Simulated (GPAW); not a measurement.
# The As K excitation threshold of AlAs (F-43m) under uniform strain

For each volume the threshold was computed as E(hole) − E(ground) plus the lowest empty eigenvalue of the hole cell (GPAW, PBE, 8-atom cell, total energies on 3×3×3 k points, the eigenvalue on 4×4×4, hole spin-paired). The values are raw; only their change is used. The threshold is the spectrum's zero, where absorption may be weak, not the visible edge.

| volume | ln(V/V₀) | threshold (eV) |
| --- | --- | --- |
| V × 0.94 | -0.06188 | 11901.925 |
| V × 0.97 | -0.03046 | 11901.923 |
| V × 1 | +0.00000 | 11901.889 |
| V × 1.03 | +0.02956 | 11901.816 |
| V × 1.06 | +0.05827 | ? |

**Question.** Fit a straight line in ln(V/V₀), give its slope, and predict the threshold at V × 1.06.

The means of the given rows are x̄ = -0.01570 and Ē = 11901.888 eV. Σ(x − x̄)(E − Ē) = -0.005468 and Σ(x − x̄)² = 0.004645, so the slope is -1.18 eV, and the line passes the given rows within 0.019 eV. At x = +0.05827 it gives 11901.888 + (-1.18) × (+0.07397) = 11901.801 eV. The run gives 11901.710 eV, a miss of +0.091 eV over a total move of -0.215 eV. The rows bend away from the line, so the slope is only a mean over the range. It stands for the clamped-ion volume deformation potential of the lowest empty level of the hole cell on this mesh (the hole may pull it below the band edge) against the As 1s level, with the hole's relaxation included: the threshold falls by 0.012 eV for 1 % of expansion. The charged cell's image error also scales with the cell's size and isn't taken out.

Measured cost of this study's runs, whether or not they are used above (GPAW, PBE, AlAs, cutoff 430 eV), all on 4 MPI ranks of Intel Xeon Platinum 8375C at 2.90GHz (Ice Lake), shared host:

| run | atoms | k-mesh | spectrum's k-mesh | empty bands | core hole | wall time |
| --- | --- | --- | --- | --- | --- | --- |
| SCF | 2 | 8×8×8 | – | – | – | 4.8 s |
| core-level spectrum | 8 | 3×3×3 | 4×4×4 | 111 | FCH | 24 s |
| core-level spectrum | 8 | 3×3×3 | 4×4×4 | 104 | FCH | 24 s |
| core-level spectrum | 8 | 3×3×3 | 4×4×4 | 108 | FCH | 23 s |
| core-level spectrum | 8 | 3×3×3 | 4×4×4 | 114 | FCH | 25 s |
| core-level spectrum | 8 | 3×3×3 | 4×4×4 | 117 | FCH | 26 s |

[Hosts, paths, dates, database ids (printed as entryN), source tags and the programs' standing remarks are cut or masked in the printed files.]

[Lists of maxima count a maximum above −3 eV only where it reaches 4 % of the highest in the window and stands out from its surroundings by 2 % of it (1.5 % where it reaches 55 %); shoulders and weaker maxima are passed over, and of the rest the first, up to two pre-edge ones and the few strongest are named.]
